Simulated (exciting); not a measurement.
Consider SrAs2O6, space group P-31m.

```xyz
9
Lattice="4.8785 0.0000 0.0000 -2.4393 4.2249 0.0000 0.0000 0.0000 5.4511" Properties=species:S:1:pos:R:3 pbc="T T T"
Sr    0.0000    0.0000    0.0000
As    2.4393    1.4083    2.7255
As    0.0000    2.8166    2.7255
O     3.0073    0.0000    3.7645
O     1.8712    0.0000    1.6866
O     1.5037    2.6044    1.6866
O     0.9356    1.6205    3.7645
O    -0.9356    1.6205    1.6866
O    -1.5037    2.6044    3.7645
```

Absorber: atom 1, with 6 O at 2.52 Å (distorted octahedral, site symmetry -3m). Method: exciting, all-electron LAPW+lo, LDA, exchange and screened direct term (singlet BSE), 3×3×3 shifted k points, 43 conduction bands, |G+q| up to 3 bohr⁻¹ (2 in the exchange term), full RPA screening with nempty = 75, Lorentzian half width 0.69 eV.

Question: What does the Sr L₃ spectrum look like, and is there a bound core exciton?

Bound core exciton? Yes on this mesh: the first bright state (over 5 % of the brightest) lies at -0.84 eV from the Kohn–Sham onset and at -1.25 eV from the lowest bare transition of its own mesh. Maxima (height): -0.7 eV (1.00), 1.4 eV (0.83) and 11.5 eV (0.15).

Energy from the Kohn–Sham onset, core level to the lowest empty state found on the meshes used; Im ε in relative units:

```csv
E (eV),Im ε
-6.0,0.03
-5.5,0.03
-5.0,0.04
-4.5,0.05
-4.0,0.06
-3.5,0.08
-3.0,0.11
-2.5,0.16
-2.0,0.26
-1.5,0.48
-1.0,0.87
-0.5,0.97
0.0,0.81
0.5,0.73
1.0,0.76
1.5,0.82
2.0,0.56
2.5,0.34
3.0,0.25
3.5,0.20
4.0,0.17
4.5,0.14
5.0,0.12
5.5,0.11
6.0,0.10
6.5,0.10
7.0,0.09
7.5,0.09
8.0,0.10
8.5,0.10
9.0,0.09
9.5,0.09
10.0,0.10
10.5,0.13
11.0,0.14
11.5,0.15
12.0,0.14
12.5,0.14
13.0,0.13
13.5,0.12
14.0,0.11
14.5,0.10
15.0,0.09
15.5,0.08
16.0,0.08
16.5,0.09
17.0,0.09
17.5,0.09
18.0,0.08
18.5,0.08
19.0,0.08
19.5,0.08
20.0,0.08
```

Binding energies aren't converged on 27 k points, and fine structure above the first lines is partly noise of the mesh. The kernel cutoff is low for a compact core orbital, so the effect of exchange is a lower bound. The zero comes from the unshifted 3×3×3 ground-state mesh; it is exact only where the band minimum lies on that mesh. The conduction states carry no spin here, so the exchange coupling to the spinor core hole is only partly held. This core level is treated alone, with no coupling to its spin–orbit partner. The Kohn–Sham onset, 1887 eV, is no photon energy (tabulated edge of the element: 1940 eV): the scale needs a rigid shift. No quasiparticle correction widens the gap or stretches the bands. Vibrations and energy-dependent lifetimes are left out. The structure is a Materials Project entry, computed there, and may be a hypothetical form.

Measured cost of this study's runs, whether or not they are used above (exciting, LDA, LAPW, SrAs2O6, 9 atoms, k-mesh 3×3×3), all on 2 MPI ranks of Arm Neoverse V2, shared host:

| run | empty bands | runs | wall time |
| --- | --- | --- | --- |
| SCF | – | 2 | 4.2 min each |
| core-level BSE | 43 | 1 | 34 min |

Each time is that of one step. Some steps read the files of earlier runs, which need not all be listed here.

[Banner, clock and machine lines of the logs are left out without a mark of their own.]

[Logs are printed without paths, hosts, clocks, repeated set-up lines and the standing remarks that a program may print on its own settings, such as how far it seeks lower states.]

[Hosts, paths, dates, database ids (printed as entryN), source tags and the programs' standing remarks are cut or masked in the printed files.]
